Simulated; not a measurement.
**The hydrogen interstitial H_i (bond centre, by S) in Cs2S (Pnma) at charge +1**

One charge state (+1) of a hydrogen interstitial in Cs2S (Pnma), run in a cell of 48 host atoms with 1 H put in.

Program: an electronic-structure code. Level of theory: plane-wave PAW DFT, LDA; relaxation and single points of a defect supercell at fixed charge in a uniform background. Results are calculated unless marked as measured.

## 1. The structure

The cell holds 49 atoms: 32 Cs, 16 S and 1 H. Cell: a = 14.036 Å, b = 14.036 Å, c = 14.036 Å, α = 108.1°, β = 136.6°, γ = 87.9°. It derives from Cs2S (space group Pnma). Nearest the centre at fractional (0.257, 0.485, 0.478): H49 at 0.00 Å, S38 at 1.29 Å, Cs21 at 2.00 Å, Cs1 at 3.29 Å, Cs3 at 3.29 Å, Cs10 at 3.51 Å, Cs12 at 3.51 Å, Cs30 at 3.99 Å. The cell carries charge +1.

The host's dielectric constants go in as inputs: (4.33, 4.30, 4.49) for the electrons alone, (10.42, 9.76, 9.45) with the ions, computed on the host (DFPT, PBEsol, on the LDA cell), and a cell off the functional's own equilibrium shifts the ionic part.

The cell's shortest repeat is 10.4 Å.

## 2. Relaxation, LDA

Random displacements of about 0.05 Å break the site symmetry at the start, so that the relaxation can reach a distorted minimum if there is one. Forces are taken at the zone centre alone. The cell holds 1 electron fewer than the neutral one, with a uniform background that keeps it neutral on the whole.

File qp1.relax_smeared/input.yaml:

```yaml
crystal:
  lattice:
    - [-8.24282101, 5.18628887, 10.1080325]
    - [8.24282101, -5.18628887, 10.1080325]
    - [8.24282101, 5.18628887, -10.1080325]
  atoms:
    - { symbol: Cs, position: [0.03741268, 0.39768655, 0.11027387] }
    - { symbol: Cs, position: [0.03741268, 0.89768655, 0.61027387] }
    - { symbol: Cs, position: [0.53741268, 0.39768655, 0.61027387] }
    - { symbol: Cs, position: [0.53741268, 0.89768655, 0.11027387] }
    - { symbol: Cs, position: [0.46258732, 0.10231345, 0.88972613] }
    - { symbol: Cs, position: [0.46258732, 0.60231345, 0.38972613] }
    - { symbol: Cs, position: [0.96258732, 0.10231345, 0.38972613] }
    - { symbol: Cs, position: [0.96258732, 0.60231345, 0.88972613] }
    - { symbol: Cs, position: [0.46258732, 0.07286119, 0.36027387] }
    - { symbol: Cs, position: [0.46258732, 0.57286119, 0.86027387] }
    - { symbol: Cs, position: [0.96258732, 0.07286119, 0.86027387] }
    - { symbol: Cs, position: [0.96258732, 0.57286119, 0.36027387] }
    - { symbol: Cs, position: [0.03741268, 0.42713881, 0.63972613] }
    - { symbol: Cs, position: [0.03741268, 0.92713881, 0.13972613] }
    - { symbol: Cs, position: [0.53741268, 0.42713881, 0.13972613] }
    - { symbol: Cs, position: [0.53741268, 0.92713881, 0.63972613] }
    - { symbol: Cs, position: [0.33883945, 0.14064718, 0.55180772] }
    - { symbol: Cs, position: [0.33883945, 0.64064718, 0.05180772] }
    - { symbol: Cs, position: [0.83883945, 0.14064718, 0.05180772] }
    - { symbol: Cs, position: [0.83883945, 0.64064718, 0.55180772] }
    - { symbol: Cs, position: [0.16116055, 0.35935282, 0.44819228] }
    - { symbol: Cs, position: [0.16116055, 0.85935282, 0.94819228] }
    - { symbol: Cs, position: [0.66116055, 0.35935282, 0.94819228] }
    - { symbol: Cs, position: [0.66116055, 0.85935282, 0.44819228] }
    - { symbol: Cs, position: [0.16116055, 0.21296827, 0.80180772] }
    - { symbol: Cs, position: [0.16116055, 0.71296827, 0.30180772] }
    - { symbol: Cs, position: [0.66116055, 0.21296827, 0.30180772] }
    - { symbol: Cs, position: [0.66116055, 0.71296827, 0.80180772] }
    - { symbol: Cs, position: [0.33883945, 0.28703173, 0.19819228] }
    - { symbol: Cs, position: [0.33883945, 0.78703173, 0.69819228] }
    - { symbol: Cs, position: [0.83883945, 0.28703173, 0.69819228] }
    - { symbol: Cs, position: [0.83883945, 0.78703173, 0.19819228] }
    - { symbol: S, position: [0.18119602, 0.43514067, 0.00394465] }
    - { symbol: S, position: [0.18119602, 0.93514067, 0.50394465] }
    - { symbol: S, position: [0.68119602, 0.43514067, 0.50394465] }
    - { symbol: S, position: [0.68119602, 0.93514067, 0.00394465] }
    - { symbol: S, position: [0.31880398, 0.06485933, 0.99605535] }
    - { symbol: S, position: [0.31880398, 0.56485933, 0.49605535] }
    - { symbol: S, position: [0.81880398, 0.06485933, 0.49605535] }
    - { symbol: S, position: [0.81880398, 0.56485933, 0.99605535] }
    - { symbol: S, position: [0.31880398, 0.32274862, 0.75394465] }
    - { symbol: S, position: [0.31880398, 0.82274862, 0.25394465] }
    - { symbol: S, position: [0.81880398, 0.32274862, 0.25394465] }
    - { symbol: S, position: [0.81880398, 0.82274862, 0.75394465] }
    - { symbol: S, position: [0.18119602, 0.17725138, 0.24605535] }
    - { symbol: S, position: [0.18119602, 0.67725138, 0.74605535] }
    - { symbol: S, position: [0.68119602, 0.17725138, 0.74605535] }
    - { symbol: S, position: [0.68119602, 0.67725138, 0.24605535] }
  supercell: [1, 1, 1]
  defects:
    - { interstitial: { symbol: H, position: [0.256961, 0.48465, 0.477689] } }
total_charge: 1
basis:
  ecutwfc: 520
  xc_grid: 2
hamiltonian:
  xc: lda
kpoints:
  mp_grid: { grid: [1, 1, 1] }
scf:
  occupations: { method: fermi_dirac, width: 0.01 }
  max_iter: 80
output:
  forces: true
  charged_corrections: { epsilon: [4.33, 4.3, 4.49], static_epsilon: [10.42, 9.76, 9.45] }
relax:
  f_tol: 0.01
  max_steps: 80
  random_displacement: { amplitude: 0.05, seed: 7 }
checkpoint:
  write: "../qp1.relax_smeared.run"
  compress: false
  write_wavefunctions: true
  write_every: 100000
```

Run with:

```bash
$ dft run input.yaml --threads 4 --pin off --max-ram 7536MiB --backend cpu --events-out ev --progress --plain --runs-dir out
```

Numbers of over 12 decimals in the logs are rounded to 6 here.

Output:

```text
[... repeated set-up lines and file paths are left out, and long positions are rounded to six places ...]
Engine: dft, x86_64-unknown-linux-gnu
Pseudopotentials: kind: paw
Pseudopotential: Cs, paw, valence charge 9, recommended cutoff 420 eV (normal), Cs.paw
Pseudopotential: S, paw, valence charge 6, recommended cutoff 420 eV (normal), S.paw
Pseudopotential: H, paw, valence charge 1, recommended cutoff 420 eV (normal), H.paw
Functional definition: SPW92
  exchange = slater_x
  correlation = pw_c
Crystal: 49 atoms, lattice volume = 1728.459 Å³
Basis set: ecut = 520 eV, 46561 PW (Γ), exchange–correlation on 216×216×216 points (8 copies of the dense FFT grid, shifted against one another)
Bands: 241, of which v1, the nominal top of the filled ones, is band 192 counted from 1 (191 counted from 0)
Symmetry: 1 space group operations
k-points: 1
Non-local potential: Cs, projectors of the file, l = 0: 3, l = 1: 2, l = 2: 2, l = 3: 2
Non-local potential: S, projectors of the file, l = 0: 2, l = 1: 2, l = 2: 2
Non-local potential: H, projectors of the file, l = 0: 2, l = 1: 1
PAW form: soft (Blöchl's): semilocal exchange-correlation on the pseudo side does not see the compensation charge
PAW frozen core: Cs, regenerated for the run's functional, and the local potential with it (the file was generated under x = pbe(κ = 0.804, μ = 0.219515), c = pbe(β = 0.066725))
PAW frozen core: S, regenerated for the run's functional, and the local potential with it (the file was generated under x = pbe(κ = 0.804, μ = 0.219515), c = pbe(β = 0.066725))
PAW one-centre angular grid: Cs, 194 points (default); XC on 64 Gauss nodes
PAW one-centre angular grid: S, 110 points (default); XC on 64 Gauss nodes
PAW one-centre angular grid: H, 110 points (default); XC on 64 Gauss nodes
Initial density: superposition of atomic densities (neutral atoms scaled as one to the charged cell's electrons: chi_scale 0, normalization atom), corrected by the library's trained network
Initial wavefunctions: pseudopotential atomic-orbital guess
Functional: x = slater, c = lda
SCF iter   1: F=—  HF=-190143.809725 eV  |F-HF|=—  |Δ(HF+E_count)|=         —  Δρ=4.51e-3  dr2=4.96e-1  ethr=1.77e-3  ⟨swp⟩=11.0  Hψ=1421  notcnv=0
preconditioner: auto → Resta (q_TF=auto, 2.123 Å⁻¹)  ε∞=3.7  [insulator: Δε(μ)=1.990 eV  Ē_g=9.801 eV  σ=0.010 eV  W_gap=1.00  n_scr=284 (ndim 8)  ℏωp=16.0 eV  f_vac=0.000  D(μ)=0.00/eV (n_scr^D=0)  ε∞_Penn≈3.7]
SCF iter   2: F=—  HF=-190143.671115 eV  |F-HF|=—  |Δ(HF+E_count)|=   1.39e-1  Δρ=2.30e-3  dr2=1.02e-1  ethr=1.29e-4  ⟨swp⟩=2.0  Hψ=475  notcnv=0  defer=44
SCF iter   3: F=—  HF=-190143.639961 eV  |F-HF|=—  |Δ(HF+E_count)|=   3.12e-2  Δρ=4.83e-4  dr2=4.47e-3  ethr=2.65e-5  ⟨swp⟩=4.0  Hψ=395  notcnv=0  defer=44
SCF iter   4: F=—  HF=-190143.639363 eV  |F-HF|=—  |Δ(HF+E_count)|=   5.98e-4  Δρ=1.59e-4  dr2=1.23e-3  ethr=1.16e-6  ⟨swp⟩=2.0  Hψ=362  notcnv=0  defer=44
SCF iter   5: F=—  HF=-190143.640148 eV  |F-HF|=—  |Δ(HF+E_count)|=   7.85e-4  Δρ=4.40e-5  dr2=4.82e-5  ethr=3.21e-7  ⟨swp⟩=2.0  Hψ=392  notcnv=0  defer=44
SCF iter   6: F=—  HF=-190143.640157 eV  |F-HF|=—  |Δ(HF+E_count)|=   8.33e-6  Δρ=1.46e-5  dr2=6.29e-6  ethr=1.25e-8  ⟨swp⟩=2.0  Hψ=389  notcnv=0  defer=44
SCF iter   7: F=-190143.640156 eV  HF=-190143.640157 eV  |F-HF|=2.18e-7  |Δ(HF+E_count)|=   2.71e-7  Δρ=4.25e-6  dr2=5.60e-7  ethr=6.51e-10  ⟨swp⟩=4.0  Hψ=789  notcnv=0
SCF 1 converged in 7 iterations: F = -190143.640156 eV  dr2 = 5.60e-7
  greatest PAW one-centre occupation: 0.930 electrons in one spin orbital (limit 2), on the Cs atom at site 20 (counted from 0), in its partial waves of l = 0
relax step   1: F+E_penalty+E_count = -190143.64015629 eV  Δ(F+E_penalty+E_count) = +0.000e0 eV  max|allowed force component| = 1.706e0 eV/Å  Δτ_max = 0.0000 Å  (7 SCF iters, dr2 threshold 2.50e-6 eV, accepted)
[... the SCF cycles and remarks between the steps are left out from here to the last step ...]
relax step   2: F+E_penalty+E_count = -190144.10883308 eV  Δ(F+E_penalty+E_count) = -4.687e-1 eV  max|allowed force component| = 5.520e-1 eV/Å  Δτ_max = 0.1947 Å  (5 SCF iters, dr2 threshold 1.00e-4 eV, accepted)
relax step   3: F+E_penalty+E_count = -190144.23823280 eV  Δ(F+E_penalty+E_count) = -1.294e-1 eV  max|allowed force component| = 1.660e-1 eV/Å  Δτ_max = 0.0805 Å  (5 SCF iters, dr2 threshold 1.90e-5 eV, accepted)
relax step   4: F+E_penalty+E_count = -190144.28054853 eV  Δ(F+E_penalty+E_count) = -4.232e-2 eV  max|allowed force component| = 2.192e-1 eV/Å  Δτ_max = 0.2000 Å  (6 SCF iters, dr2 threshold 2.49e-6 eV, accepted)
relax step   5: F+E_penalty+E_count = -190144.31999029 eV  Δ(F+E_penalty+E_count) = -3.944e-2 eV  max|allowed force component| = 3.957e-1 eV/Å  Δτ_max = 0.2000 Å  (6 SCF iters, dr2 threshold 4.34e-6 eV, accepted)
relax step   6: F+E_penalty+E_count = -190144.35245358 eV  Δ(F+E_penalty+E_count) = -3.246e-2 eV  max|allowed force component| = 7.695e-1 eV/Å  Δτ_max = 0.1900 Å  (4 SCF iters, dr2 threshold 1.00e-4 eV, accepted)
relax step   7: F+E_penalty+E_count = -190144.40112058 eV  Δ(F+E_penalty+E_count) = -4.867e-2 eV  max|allowed force component| = 5.332e-1 eV/Å  Δτ_max = 0.2000 Å  (4 SCF iters, dr2 threshold 1.00e-4 eV, accepted)
relax step   8: F+E_penalty+E_count = -190144.44934860 eV  Δ(F+E_penalty+E_count) = -4.823e-2 eV  max|allowed force component| = 4.063e-1 eV/Å  Δτ_max = 0.1944 Å  (4 SCF iters, dr2 threshold 1.00e-4 eV, accepted)
relax step   9: F+E_penalty+E_count = -190144.48629537 eV  Δ(F+E_penalty+E_count) = -3.695e-2 eV  max|allowed force component| = 3.600e-1 eV/Å  Δτ_max = 0.2000 Å  (4 SCF iters, dr2 threshold 7.92e-5 eV, accepted)
relax step  10: F+E_penalty+E_count = -190144.52229402 eV  Δ(F+E_penalty+E_count) = -3.600e-2 eV  max|allowed force component| = 4.795e-1 eV/Å  Δτ_max = 0.1949 Å  (4 SCF iters, dr2 threshold 7.53e-5 eV, accepted)
relax step  11: F+E_penalty+E_count = -190144.53713390 eV  Δ(F+E_penalty+E_count) = -1.484e-2 eV  max|allowed force component| = 2.587e-1 eV/Å  Δτ_max = 0.0823 Å  (4 SCF iters, dr2 threshold 1.00e-4 eV, accepted)
relax step  12: F+E_penalty+E_count = -190144.54637993 eV  Δ(F+E_penalty+E_count) = -9.246e-3 eV  max|allowed force component| = 3.896e-2 eV/Å  Δτ_max = 0.1690 Å  (5 SCF iters, dr2 threshold 1.95e-5 eV, accepted)
relax step  13: F+E_penalty+E_count = -190144.53629023 eV  Δ(F+E_penalty+E_count) = +1.009e-2 eV  max|allowed force component| = 6.360e-2 eV/Å  Δτ_max = 0.0500 Å  (7 SCF iters, rejected (line search))
relax step  14: F+E_penalty+E_count = -190144.54911859 eV  Δ(F+E_penalty+E_count) = -2.739e-3 eV  max|allowed force component| = 1.503e-2 eV/Å  Δτ_max = 0.0244 Å  (6 SCF iters, accepted)
SCF iter   1: F=—  HF=-190144.548245 eV  |F-HF|=—  |Δ(HF+E_count)|=         —  Δρ=1.31e-4  dr2=2.42e-4  ethr=5.32e-7  ⟨swp⟩=6.0  Hψ=760  notcnv=0  defer=45
SCF iter   2: F=—  HF=-190144.548194 eV  |F-HF|=—  |Δ(HF+E_count)|=   5.10e-5  Δρ=6.59e-5  dr2=4.66e-5  ethr=6.30e-8  ⟨swp⟩=2.0  Hψ=393  notcnv=0  defer=45
SCF iter   3: F=—  HF=-190144.549226 eV  |F-HF|=—  |Δ(HF+E_count)|=   1.03e-3  Δρ=1.16e-5  dr2=2.68e-6  ethr=1.21e-8  ⟨swp⟩=2.0  Hψ=347  notcnv=0  defer=45
SCF iter   4: F=—  HF=-190144.549226 eV  |F-HF|=—  |Δ(HF+E_count)|=   3.73e-7  Δρ=2.97e-6  dr2=2.81e-7  ethr=6.99e-10  ⟨swp⟩=2.0  Hψ=356  notcnv=0  defer=45
SCF iter   5: F=-190144.549226 eV  HF=-190144.549226 eV  |F-HF|=5.91e-9  |Δ(HF+E_count)|=   2.78e-8  Δρ=9.23e-7  dr2=2.39e-8  ethr=2.60e-11  ⟨swp⟩=4.0  Hψ=821  notcnv=0
SCF 15 converged in 5 iterations: F = -190144.549226 eV  dr2 = 2.39e-8
relax step  15: F+E_penalty+E_count = -190144.54922571 eV  Δ(F+E_penalty+E_count) = -1.071e-4 eV  max|allowed force component| = 4.367e-3 eV/Å  Δτ_max = 0.0071 Å  (5 SCF iters, accepted)
NSCF: frozen V_eff on 1 k-points
the band table was solved once a step of the walk had ended and its energy, with any forces and stress, was formed, with the checks that follow a solve (1109 applications of the Hamiltonian). They found nothing against the state; [...]
SCF converged after 5 iterations
Free energy (F): -190144.549226 eV
Harris-Foulkes:  -190144.549226 eV  (|F-HF|=5.91e-9)
Internal energy: -190144.549226 eV  (E = F + TS)
E sigma→0 (E₀):  -190144.549226 eV
Fermi energy:    6.819103 eV
--- Per-component energies (eV) ---
  E_band       = -1087.236934
  E_kinetic    = 6329.553601
  E_local      = -8018.237363  (includes V_loc(G=0)·N_el)
  E_nonlocal   = 1515.575246
  E_hartree    = 2714.017927
  E_xc         = -7112.685626
  E_vxc        = -5512.085715  (∫ρ·V_xc dr)
  E_paw        = -165994.531156  (= ΣΔE_a)
  E_vpaw       = -830.078103  (= ΣTr[D̂ρ^β])
  E_aug_tail   = -0.000282  (compensation charges beyond the density's cutoff)
  E_ewald      = -19589.350535
  E_core_change = 11.108961  (= ΣΔE_core)
  E_smearing   = -0.000000  (= −TS)
  E_closure    = 0.000000  (closes the sum)
  E_deformation_potential = 13.676452  (in the stress; not in F)
  Σ components = -190144.549226   (vs F -190144.549226, Δ=0.00e0)
--- Forces (eV/Å), atoms counted from 1 ---
  atom   1  Cs     0.00036856    -0.00088158     0.00088766
  atom   2  Cs    -0.00048527     0.00043537     0.00017909
  atom   3  Cs     0.00082124    -0.00091386     0.00106363
  [... 6 atoms left out ...]
  atom  10  Cs    -0.00047328    -0.00153938     0.00026710
  [... 1 atom left out ...]
  atom  12  Cs    -0.00026541     0.00058641     0.00008523
  [... 8 atoms left out ...]
  atom  21  Cs    -0.00033706    -0.00000974    -0.00031793
  [... 4 atoms left out ...]
  atom  26  Cs    -0.00026852    -0.00012373    -0.00196934
  [... 3 atoms left out ...]
  atom  30  Cs    -0.00006719     0.00012261    -0.00164812
  [... 7 atoms left out ...]
  atom  38  S     -0.00067268     0.00023556    -0.00368292
  [... 6 atoms left out ...]
  atom  45  S      0.00088106    -0.00015330    -0.00222402
  [... 3 atoms left out ...]
  atom  49  H      0.00233218     0.00016373     0.00327796
  max |Σ_I F_I| component: 7.12e-6 eV/Å
--- Charged-cell corrections in eV (Makov–Payne, q = +1.000 e, ε = [10.420, 9.760, 9.450]) ---
  F (periodic)     = -190144.549226  (uncorrected; the corrections below are reported, never added to it)
  E_corr1          = +0.170875  (monopole, q²α_M/2ε̄L, of the cell on which ε is isotropic)
  F Makov-Payne    = -190144.378351  (F + E_corr1; no measured alignment; for a localised charge, not one spread in a band: unchecked)
  no potential alignment in this run, which stands beside a crystal: run the host's input off dft write-host-input, and read the two finished runs by dft place-levels (neither reads a slab, a wire or a sheet, whose cell leaves a vacuum)
--- Band table (eV) ---
  k-point 0: bands = ["-15.8111", "-15.7461", "-15.6957", "-15.6800", [... 233 left out ...] "10.1677", "10.2018", "10.2284", "10.2307"]
--- Relaxed structure (15 steps of the walk, 14 accepted, 0 SCFs on fresh bases) ---
  F+E_penalty+E_count = -190144.54922571 eV   max|allowed force component| = 4.367e-3 eV/Å
  atoms:
    - { symbol: Cs, position: [0.011363, 0.389088, 0.083098] }
    - { symbol: Cs, position: [0.038764, 0.900451, 0.613243] }
    - { symbol: Cs, position: [0.554775, 0.389071, 0.626474] }
    [... 6 atoms left out ...]
    - { symbol: Cs, position: [0.468433, 0.572443, 0.875116] }
    [... 1 atom left out ...]
    - { symbol: Cs, position: [0.946132, 0.572401, 0.352831] }
    [... 8 atoms left out ...]
    - { symbol: Cs, position: [0.152286, 0.362336, 0.458807] }
    [... 4 atoms left out ...]
    - { symbol: Cs, position: [0.157970, 0.715542, 0.296718] }
    [... 3 atoms left out ...]
    - { symbol: Cs, position: [0.338229, 0.781777, 0.692271] }
    [... 7 atoms left out ...]
    - { symbol: S, position: [0.315790, 0.556949, 0.489731] }
    [... 6 atoms left out ...]
    - { symbol: S, position: [0.185298, 0.198168, 0.261545] }
    [... 3 atoms left out ...]
    - { symbol: H, position: [0.295307, 0.457510, 0.410924] }
```

It took 72 s on 4 threads of Intel Xeon 6975P-C (Granite Rapids), shared host; peak memory 2.1 GiB; 4.4 min of CPU time.

Relaxation path:

```csv
step,energy less that of the first step (eV),largest force component (eV/Å)
1,0.0000,1.7061
2,-0.4687,0.5520
3,-0.5981,0.1660
4,-0.6404,0.2192
5,-0.6798,0.3957
6,-0.7123,0.7695
7,-0.7610,0.5332
8,-0.8092,0.4063
9,-0.8461,0.3600
10,-0.8821,0.4795
11,-0.8970,0.2587
12,-0.9062,0.0390
13,-0.8961,0.0636
14,-0.9090,0.0150
15,-0.9091,0.0044
```

Relaxation step 13 was tried and not accepted.

The atoms that moved most (Å, from the sites as typed, ahead of the random displacement, the mean shift of all atoms taken out):

```csv
atom,dx,dy,dz,length
H49,-1.094,0.000,0.791,1.350
S45,0.262,0.000,0.099,0.280
Cs3,-0.085,0.225,-0.072,0.252
Cs1,-0.084,-0.225,-0.073,0.251
Cs21,0.181,0.000,-0.164,0.244
Cs10,0.067,0.116,-0.092,0.163
Cs12,0.066,-0.115,-0.093,0.162
Cs6,-0.047,-0.001,0.132,0.140
```

The largest force component ends at 0.0044 eV/Å, within the tolerance of 0.01 eV/Å. The energy fell by 0.91 eV, counted from the randomly displaced start.

Neighbours of H49 at the end:

```csv
atom,distance (Å)
S38,1.365
Cs1,2.976
Cs3,2.977
Cs21,2.997
S45,3.318
Cs6,3.521
Cs29,3.579
Cs28,4.241
Cs26,4.242
```

(Part 1 of 2 ends here.)

[Logs are printed without paths, hosts, clocks, repeated set-up lines and the standing remarks that a program may print on its own settings, such as how far it seeks lower states.]

[Hosts, paths, dates, database ids (printed as entryN), source tags and the programs' standing remarks are cut or masked in the printed files.]

[A defect's name tells the site on which it was built; relaxed atoms can leave that site.]

[For some hosts the program warned that the k-mesh of the response run may be too coarse for force constants and the static dielectric constant; such warnings are not shown here.]
